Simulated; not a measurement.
# EuZn2Sb2: which magnetic order is lowest

Aim: find out whether EuZn2Sb2 carries moments, and which collinear order costs least.

Method: PBEsol with U = 6 eV on Eu f; plane-wave spin-polarised DFT, collinear, default PAW files, self-consistent single point.

**What experiment says.**

“Observation of paramagnetic spin-degeneracy lifting in EuZn2Sb2” (2024, arxiv:2407.14481) reports for EuZn2Sb2, trigonal, by SQUID magnetisation (single crystal grown from Zn-Sb flux, 1.72 K): moment (saturated moment per Eu, field in ab plane above 3.4 T) 6.59 μB [field-polarised saturation moment converted from 70 emu/g, not the zero-field ordered …].

## 1. The structure

The structure is trigonal, space group P-3m1 (No. 164). The conventional cell has a = 4.511 Å, b = 4.511 Å, c = 7.523 Å, α = 90.00°, β = 90.00°, γ = 120.00°. Nearest to Eu lie 6 Sb at 3.29 Å. Nearest to Zn lie 4 Sb at 2.70 to 2.79 Å. Sb has 4 Zn at 2.70 to 2.79 Å and 3 Eu at 3.29 Å nearest. Farther neighbours are not listed.

## 2. Order 1, typed as ferro +

A self-consistent run from these starting moments shows which magnetic state they lead to.

All moments start parallel, the simplest order.

input.yaml

```yaml
crystal:
  lattice:
    - [4.5108652591, 0.0, 0.0]
    - [-2.2554326296, 3.9065239075, 0.0]
    - [0.0, 0.0, 7.52254615]
  atoms:
    - { symbol: Eu, position: [0.0, 0.0, 0.0], spin: 7.0 }
    - { symbol: Zn, position: [0.66666667, 0.33333333, 0.36150299] }
    - { symbol: Zn, position: [0.33333333, 0.66666667, 0.63849701] }
    - { symbol: Sb, position: [0.66666667, 0.33333333, 0.73257433] }
    - { symbol: Sb, position: [0.33333333, 0.66666667, 0.26742567] }
magnetization:
  spin_polarized: true
kpoints:
  mp_grid: { grid: [10, 10, 6] }
hamiltonian:
  xc: pbesol
  hubbard: { sites: [{ species: Eu, l: f, u_eff: 6.0 }] }
scf:
  occupations: { method: fermi_dirac, width: 0.05 }
  lower_state_search: "off"
checkpoint:
  write: ground.run
  compress: false
  write_wavefunctions: false
  write_every: 100000
```

The run is started by

```bash
> dft run input.yaml --threads 4 --pin off --max-ram 8192MiB --backend cpu --events-out ev --progress --plain --runs-dir out
```

Numbers of over 12 decimals in the logs are rounded to 6 here.

What it wrote:

```text
Eu: projections on atomic orbitals take those of the free atom [Kr 4d10] 4f7 5s2 5p6 5d0 6s2, of charge +0.00 (hamiltonian.pseudopotentials.projection_atoms); the dataset's partial waves leave at most 1.0e-3 of an orbital's norm unspanned inside its sphere
Zn: projections on atomic orbitals take those of the free atom [Ar] 3d10 4s2, of charge +0.00 (hamiltonian.pseudopotentials.projection_atoms); the dataset's partial waves leave at most 6.8e-7 of an orbital's norm unspanned inside its sphere
Sb: projections on atomic orbitals take those of the free atom [Kr] 4d10 5s2 5p3, of charge +0.00 (hamiltonian.pseudopotentials.projection_atoms); the dataset's partial waves leave at most 3.6e-6 of an orbital's norm unspanned inside its sphere
Engine: dft, aarch64-unknown-linux-gnu
Pseudopotentials: kind: paw
Pseudopotential: Eu, paw, valence charge 17, recommended cutoff 420 eV (normal), Eu.paw
Pseudopotential: Zn, paw, valence charge 12, recommended cutoff 420 eV (normal), Zn.paw
Pseudopotential: Sb, paw, valence charge 15, recommended cutoff 420 eV (normal), Sb.paw
Functional definition: PBEsol
  exchange = pbesol_x
  correlation = pbesol_c
Crystal: 5 atoms, lattice volume = 132.561 Å³
Basis set: ecut = 420 eV, 2575 PW (Γ)
Bands: 47, of which v1, the nominal top of the filled ones, is band 36 counted from 1 (35 counted from 0)
Symmetry: 12 space group operations
Space group: P-3m1 (ITA 164), of the structure as read, at distance tolerance 5.1e-5 Å
Magnetic group: BNS 164.85 (UNI 1315), of the structure as read, at distance tolerance 5.1e-5 Å
k-points: 72 of 600
Non-local potential: Eu, projectors of the file, l = 0: 3, l = 1: 2, l = 2: 2, l = 3: 3
Non-local potential: Zn, projectors of the file, l = 0: 2, l = 1: 2, l = 2: 3, l = 3: 1
Non-local potential: Sb, projectors of the file, l = 0: 2, l = 1: 2, l = 2: 2, l = 3: 2
PAW form: soft (Blöchl's): semilocal exchange-correlation on the pseudo side does not see the compensation charge
PAW frozen core: Eu, regenerated for the run's functional, and the local potential with it (the file was generated under x = pbe(κ = 0.804, μ = 0.219515), c = pbe(β = 0.066725))
PAW frozen core: Zn, regenerated for the run's functional, and the local potential with it (the file was generated under x = pbe(κ = 0.804, μ = 0.219515), c = pbe(β = 0.066725))
PAW frozen core: Sb, regenerated for the run's functional, and the local potential with it (the file was generated under x = pbe(κ = 0.804, μ = 0.219515), c = pbe(β = 0.066725))
PAW one-centre angular grid: Eu, 590 points (default); XC on 64 Gauss nodes
PAW one-centre angular grid: Zn, 590 points (default); XC on 64 Gauss nodes
PAW one-centre angular grid: Sb, 590 points (default); XC on 64 Gauss nodes
Initial density: superposition of atomic densities (chi_scale 0.1, normalization cell)
Starting moments: Σ|m| = 7 μB on 1 of 5 sites
Initial wavefunctions: pseudopotential atomic-orbital guess
Functional: x = pbesol(κ = 0.804, μ = 0.123457), c = pbesol(β = 0.046)
SCF iter   1: F=—  HF=-28043.655591 eV  |F-HF|=—  |Δ(HF+E_count)|=         —  Δρ=1.79e-1 (↑1.79e-1 ↓1.35e-1)  dr2=7.07e0  dr2_m=2.96e1  M=7.074 μB ∫|m|=7.673 μB  β_m=1.00  ethr=3.10e-3  ⟨swp⟩=7.0  Hψ=28163  notcnv=0
preconditioner: auto → Kerker (q_TF=auto, 2.459 Å⁻¹)  [metal: Δε(μ)=0.004 eV  Ē_g=9.954 eV  σ=0.050 eV  W_gap=0.02  n_scr=34 (ndim 8)  ℏωp=22.6 eV  f_vac=0.016  D(μ)=0.69/eV (n_scr^D=2)]
spin=Collinear: Kerker preconditioning applied to the charge; magnetization (m = ρ↑ − ρ↓) channel mixes plain (no charge-response kernel on spin).
SCF iter   2: F=—  HF=-28035.388228 eV  |F-HF|=—  |Δ(HF+E_count)|=    8.27e0  Δρ=3.39e-2 (↑3.39e-2 ↓1.70e-2)  dr2=2.56e0  dr2_m=6.10e-1  M=7.005 μB ∫|m|=7.406 μB  β_m=1.00  ethr=3.10e-3  ⟨swp⟩=3.0  Hψ=17236  notcnv=0  defer=635
SCF iter   3: F=—  HF=-28038.348767 eV  |F-HF|=—  |Δ(HF+E_count)|=    2.96e0  Δρ=8.47e-3 (↑8.47e-3 ↓6.31e-3)  dr2=7.67e-1  dr2_m=7.05e-3  M=6.995 μB ∫|m|=7.285 μB  β_m=1.00  ethr=3.10e-3  ⟨swp⟩=3.5  Hψ=12720  notcnv=0  defer=628
SCF iter   4: F=—  HF=-28041.033927 eV  |F-HF|=—  |Δ(HF+E_count)|=    2.69e0  Δρ=7.77e-3 (↑7.77e-3 ↓2.66e-3)  dr2=6.85e-2  dr2_m=1.96e-2  M=6.994 μB ∫|m|=7.224 μB  β_m=0.30  ethr=1.08e-3  ⟨swp⟩=3.5  Hψ=15029  notcnv=0  defer=552
SCF iter   5: F=—  HF=-28043.174858 eV  |F-HF|=—  |Δ(HF+E_count)|=    2.14e0  Δρ=4.09e-3 (↑1.70e-3 ↓4.09e-3)  dr2=3.34e-2  dr2_m=6.67e-3  M=6.997 μB ∫|m|=7.224 μB  β_m=1.00  ethr=9.65e-5  ⟨swp⟩=2.9  Hψ=15280  notcnv=0  defer=544
SCF iter   6: F=—  HF=-28043.911805 eV  |F-HF|=—  |Δ(HF+E_count)|=   7.37e-1  Δρ=2.01e-3 (↑1.69e-3 ↓2.01e-3)  dr2=2.14e-2  dr2_m=9.32e-4  M=6.997 μB ∫|m|=7.213 μB  β_m=1.00  ethr=4.71e-5  ⟨swp⟩=2.5  Hψ=12684  notcnv=0  defer=544
SCF iter   7: F=—  HF=-28044.290241 eV  |F-HF|=—  |Δ(HF+E_count)|=   3.78e-1  Δρ=5.39e-3 (↑5.39e-3 ↓7.30e-4)  dr2=3.33e-2  dr2_m=8.77e-3  M=6.993 μB ∫|m|=7.196 μB  β_m=0.30  ethr=3.02e-5  ⟨swp⟩=3.2  Hψ=13447  notcnv=0  defer=544
SCF iter   8: F=—  HF=-28044.398839 eV  |F-HF|=—  |Δ(HF+E_count)|=   1.09e-1  Δρ=1.41e-3 (↑1.41e-3 ↓7.88e-4)  dr2=2.34e-3  dr2_m=9.30e-4  M=6.995 μB ∫|m|=7.206 μB  β_m=1.00  ethr=3.02e-5  ⟨swp⟩=2.5  Hψ=12579  notcnv=0  defer=544
SCF iter   9: F=—  HF=-28044.465799 eV  |F-HF|=—  |Δ(HF+E_count)|=   6.70e-2  Δρ=4.60e-4 (↑4.08e-4 ↓4.60e-4)  dr2=5.47e-4  dr2_m=3.44e-5  M=6.996 μB ∫|m|=7.207 μB  β_m=1.00  ethr=3.30e-6  ⟨swp⟩=2.2  Hψ=11499  notcnv=0  defer=544
SCF iter  10: F=—  HF=-28044.495953 eV  |F-HF|=—  |Δ(HF+E_count)|=   3.02e-2  Δρ=4.60e-4 (↑4.60e-4 ↓2.68e-4)  dr2=3.93e-4  dr2_m=8.71e-5  M=6.996 μB ∫|m|=7.206 μB  β_m=0.30  ethr=7.71e-7  ⟨swp⟩=2.3  Hψ=11857  notcnv=0  defer=544
SCF iter  11: F=—  HF=-28044.510279 eV  |F-HF|=—  |Δ(HF+E_count)|=   1.43e-2  Δρ=5.15e-4 (↑5.15e-4 ↓1.29e-4)  dr2=2.62e-4  dr2_m=8.26e-5  M=6.996 μB ∫|m|=7.205 μB  β_m=0.30  ethr=5.53e-7  ⟨swp⟩=2.0  Hψ=11341  notcnv=0  defer=544
Mixer restart at iter 11: flushing history
spin-set hold released at iteration 11 (settled: charge residual and site-moment steps within their bounds): the magnetisation degrees of freedom join the quasi-Newton model from the next iteration; the mixer history was flushed
SCF iter  12: F=—  HF=-28044.517436 eV  |F-HF|=—  |Δ(HF+E_count)|=   7.16e-3  Δρ=1.65e-4 (↑1.65e-4 ↓1.51e-4)  dr2=1.70e-5  dr2_m=2.23e-5  M=6.996 μB ∫|m|=7.206 μB  β_m=0.65  ethr=3.69e-7  ⟨swp⟩=2.0  Hψ=11291  notcnv=0  defer=544
SCF iter  13: F=—  HF=-28044.525428 eV  |F-HF|=—  |Δ(HF+E_count)|=   7.99e-3  Δρ=8.52e-4 (↑8.52e-4 ↓8.16e-5)  dr2=6.43e-4  dr2_m=2.57e-4  M=6.995 μB ∫|m|=7.203 μB  β_m=0.52  ethr=2.40e-8  ⟨swp⟩=3.1  Hψ=17561  notcnv=0  defer=544
SCF iter  14: F=—  HF=-28044.525022 eV  |F-HF|=—  |Δ(HF+E_count)|=   4.06e-4  Δρ=1.17e-4 (↑1.17e-4 ↓8.05e-5)  dr2=4.49e-6  dr2_m=1.13e-5  M=6.996 μB ∫|m|=7.205 μB  β_m=0.76  ethr=2.40e-8  ⟨swp⟩=2.7  Hψ=12564  notcnv=0  defer=544
SCF iter  15: F=—  HF=-28044.525030 eV  |F-HF|=—  |Δ(HF+E_count)|=   7.71e-6  Δρ=3.02e-5 (↑3.02e-5 ↓1.52e-5)  dr2=1.60e-6  dr2_m=4.51e-7  M=6.996 μB ∫|m|=7.205 μB  β_m=0.88  ethr=6.33e-9  ⟨swp⟩=2.0  Hψ=11719  notcnv=0  defer=544
SCF iter  16: F=—  HF=-28044.525030 eV  |F-HF|=—  |Δ(HF+E_count)|=   5.07e-7  Δρ=1.17e-5 (↑1.17e-5 ↓1.15e-5)  dr2=7.27e-7  dr2_m=2.09e-9  M=6.996 μB ∫|m|=7.205 μB  β_m=0.76  ethr=2.25e-9  ⟨swp⟩=2.0  Hψ=10188  notcnv=0  defer=544
SCF iter  17: F=—  HF=-28044.525030 eV  |F-HF|=—  |Δ(HF+E_count)|=   1.05e-7  Δρ=4.53e-6 (↑4.53e-6 ↓4.41e-6)  dr2=3.33e-7  dr2_m=1.54e-9  M=6.996 μB ∫|m|=7.205 μB  β_m=0.88  ethr=1.02e-9  ⟨swp⟩=2.0  Hψ=8093  notcnv=0  defer=544
SCF iter  18: F=-28044.525030 eV  HF=-28044.525030 eV  |F-HF|=1.14e-8  |Δ(HF+E_count)|=   1.09e-7  Δρ=1.76e-6 (↑1.71e-6 ↓1.76e-6)  dr2=8.15e-8  dr2_m=4.58e-11  M=6.996 μB ∫|m|=7.205 μB  ethr=1.41e-10  ⟨swp⟩=13.1  Hψ=30729  notcnv=0
SCF 1 converged in 18 iterations: F = -28044.525030 eV  dr2 = 8.15e-8
  greatest PAW one-centre occupation: 1.000 electrons in one spin orbital (limit 2), on the Eu atom at site 0 (counted from 0), in its partial waves of l = 0
SCF converged after 18 iterations
Magnetization: 6.9958 μB (38.9979 up, 32.0021 down)
Absolute magnetization: 7.2066 μB (∫|ρ↑−ρ↓|, with the PAW one-centre terms)
Spin contamination: 0.0256 ħ² per cell (⟨S²⟩ above its minimum at these occupations)
Per-site moments (μB) at R_I (Å): [(6.930706, 1.357474), (-0.00859549, 1.113252), (-0.00859549, 1.113252), (-0.023095, 1.113252), (-0.023095, 1.113252)]
Free energy (F): -28044.525030 eV
Harris-Foulkes:  -28044.525030 eV  (|F-HF|=1.14e-8)
Internal energy: -28044.522212 eV  (E = F + TS)
E sigma→0 (E₀):  -28044.523621 eV
Entropy (-TS):   -0.002818 eV (-0.564 meV/atom)
Fermi energy:    9.501365 eV
--- Per-component energies (eV) ---
  E_band       = -318.423971
  E_kinetic    = 1029.104554
  E_local      = -8868.217028  (includes V_loc(G=0)·N_el)
  E_nonlocal   = 2442.111001
  E_hartree    = 3806.320763
  E_xc         = -721.366959
  E_vxc        = -499.612076  (∫ρ·V_xc dr)
  E_hubbard    = 0.096879  (on-site DFT+U / exact-exchange correction)
  E_vhub       = -20.771783  (the Hubbard potential's part of the band-sum identity)
  E_paw        = -18874.223953  (= ΣΔE_a)
  E_vpaw       = -2013.676074  (= ΣTr[D̂ρ^β])
  E_aug_tail   = -0.000712  (compensation charges beyond the density's cutoff)
  E_ewald      = -6861.192012
  E_core_change = 2.845255  (= ΣΔE_core)
  E_smearing   = -0.002818  (= −TS)
  E_closure    = -0.000000  (closes the sum)
  Σ components = -28044.525030   (vs F -28044.525030, Δ=0.00e0)
Occupation matrices written to <dir>
```

The job ended after 29 s (4 threads of Arm Neoverse V2, shared host; peak memory 1.1 GiB; 1.8 min of CPU time).

Reading the cycles: dr2 is the Hartree energy of the density residual (eV), the measure of convergence; HF is the Harris–Foulkes estimate of the energy, which meets the free energy F at convergence.

Site moment by atom:

```csv
atom,site moment (μB)
Eu1,6.93
Zn2,-0.01
Zn3,-0.01
Sb4,-0.02
Sb5,-0.02
```

The run ends ferromagnetic, with moments up to 6.93 μB.

## 3. Start 2: antiferro q=(0,1/2,0) +−

Wavevectors q are in fractions of the reciprocal vectors of the first cell as typed.

Now an order with opposed moments, at the same cutoff and smearing.

This order needs a doubled cell of 10 atoms.

input.yaml, the sections that differ from step 2:

```yaml
crystal:
  lattice:
    - [4.5108652591, 0.0, 0.0]
    - [-4.5108652592, 7.813047815, 0.0]
    - [0.0, 0.0, 7.52254615]
  atoms:
    - { symbol: Eu, position: [0.0, 0.0, 0.0], spin: 7.0 }
    - { symbol: Eu, position: [0.0, 0.5, 0.0], spin: -7.0 }
    - { symbol: Zn, position: [0.66666667, 0.166666665, 0.36150299] }
    - { symbol: Zn, position: [0.66666667, 0.666666665, 0.36150299] }
    - { symbol: Zn, position: [0.33333333, 0.333333335, 0.63849701] }
    - { symbol: Zn, position: [0.33333333, 0.833333335, 0.63849701] }
    - { symbol: Sb, position: [0.66666667, 0.166666665, 0.73257433] }
    - { symbol: Sb, position: [0.66666667, 0.666666665, 0.73257433] }
    - { symbol: Sb, position: [0.33333333, 0.333333335, 0.26742567] }
    - { symbol: Sb, position: [0.33333333, 0.833333335, 0.26742567] }
kpoints:
  mp_grid: { grid: [10, 5, 6] }
# magnetization, hamiltonian, scf, checkpoint: as in step 2
```

What it wrote:

```text
[...]
Crystal: 10 atoms, lattice volume = 265.122 Å³
Basis set: ecut = 420 eV, 5165 PW (Γ)
Bands: 94, of which v1, the nominal top of the filled ones, is band 71 counted from 1 (70 counted from 0)
Symmetry: 4 space group operations
[...]
k-points: 96 of 300
[...]
Starting moments: Σ|m| = 14 μB on 2 of 10 sites
Starting magnetic order: antiferromagnet; a translation exchanges its spin sublattices: spin-degenerate at every k-point
[...]
SCF iter   1: F=—  HF=-56087.433204 eV  |F-HF|=—  |Δ(HF+E_count)|=         —  Δρ=1.59e-1 (↑1.59e-1 ↓1.59e-1)  dr2=1.42e1  dr2_m=5.93e1  M=0.000 μB ∫|m|=15.125 μB  β_m=1.00  ethr=3.10e-3  ⟨swp⟩=6.0  Hψ=37501  notcnv=0  defer=13
[...]
SCF iter  19: F=-56089.049183 eV  HF=-56089.049183 eV  |F-HF|=1.15e-8  |Δ(HF+E_count)|=   4.62e-8  Δρ=6.38e-7 (↑6.38e-7 ↓6.38e-7)  dr2=2.24e-8  dr2_m=6.02e-11  M=0.000 μB ∫|m|=14.341 μB  ethr=7.04e-11  ⟨swp⟩=2.9  Hψ=18251  notcnv=0
SCF 1 converged in 19 iterations: F = -56089.049183 eV  dr2 = 2.24e-8
[...]
SCF converged after 19 iterations
Magnetization: 0.0000 μB (71.0000 up, 71.0000 down)
Absolute magnetization: 14.3458 μB (∫|ρ↑−ρ↓|, with the PAW one-centre terms)
[...]
Per-site moments (μB) at R_I (Å): [(6.936669, 1.357474), (-6.936669, 1.357474), (0.00233569, 1.113252), (-0.00233569, 1.113252), (-0.00233569, 1.113252), (0.00233569, 1.113252), (-0.00252167, 1.113252), (0.00252167, 1.113252), (0.00252167, 1.113252), (-0.00252167, 1.113252)]
Free energy (F): -56089.049183 eV
[...]
Internal energy: -56089.043961 eV  (E = F + TS)
E sigma→0 (E₀):  -56089.046572 eV
Entropy (-TS):   -0.005222 eV (-0.522 meV/atom)
Fermi energy:    9.507443 eV
[...]
Occupation matrices written to <dir>
```

Run time: 69 s. Hardware: 4 threads; peak memory 3.5 GiB.

Site moment by atom:

```csv
atom,site moment (μB)
Eu1,6.94
Eu2,-6.94
Zn3,0.00
Zn4,0.00
Zn5,0.00
Zn6,0.00
Sb7,0.00
Sb8,0.00
Sb9,0.00
Sb10,0.00
```

The run ends antiferromagnetic, with moments up to 6.94 μB, 0.0878 meV an atom above the first run in free energy.

## 4. Ranking

Lowest of the starts tried; no proof of the ground state. Ranking, by row:

```csv
typed order,final state,order kept,energy over the lowest (meV an atom),energy (meV a magnetic atom),largest moment (μB),net moment (μB a cell),atoms
ferro +,ferromagnetic,yes,0,0,6.931,6.996,5
"antiferro q=(0,1/2,0) +-",antiferromagnetic,yes,0.088,0.439,6.937,0,10
```

## 5. Summary of results

```
lowest state found                : ferromagnetic (typed ferro +)
largest site moment in that state : 6.93 μB
net moment a cell in that state   : 7 μB
next state                        : antiferromagnetic, 0.439 meV a magnetic atom higher
```

Of the runs that finished, the ferromagnetic state from the start «ferro +» lies lowest, with moments up to 6.93 μB, 0.44 meV a magnetic atom below the next, an antiferromagnetic state. The two lowest states lie so close that the mesh, the functional or spin–orbit coupling could swap them. The moments on Eu change by no more than 1 % between the orders, so they keep their size. These are free energies at a smearing of 0.05 eV; extrapolated to zero width the step to the next state is 0.335 meV a magnetic atom.

**Limits.** Only free energies at a smearing of 0.05 eV are compared; with states at the Fermi level the differences shift at zero width. Only 2 distinct end states were reached, which is no proof of the ground state: further patterns and wavevectors are not in the ranking. Computed site moments are spin alone, and a bulk measurement is set against the net moment of the parallel state; measured ones hold the orbital part as well. The cell is a computed entry of a database, at its computed volume; whether it is the phase that this substance takes at low temperature was not checked, so the results belong to this structure alone. The program's own search for lower states was off in the run that this rests on. The 4f shell is half filled, so it carries no orbital moment to first order.

Computed beside measured:

| quantity | measured | PBEsol with U = 6 eV on Eu f |
| --- | --- | --- |
| moment (net of the parallel state, a Eu) (μB) | 6.59 | 7.00 (+6.2 %) |

Measured values from arxiv:2407.14481 (2024).

How well it matches: The moment is off by +6.2 %. No cell relaxation is part of this session.

[Logs and program files are shortened in this print: banners, set-up blocks, solver, clock and traceback lines can be left out without a mark of their own.]

[Logs are printed without paths, hosts, clocks, repeated set-up lines and the standing remarks that a program may print on its own settings, such as how far it seeks lower states.]

[Hosts, paths, dates, database ids (printed as entryN), source tags and the programs' standing remarks are cut or masked in the printed files.]

[Where a cell is said to come from a database of computed structures, the database is the Materials Project.]
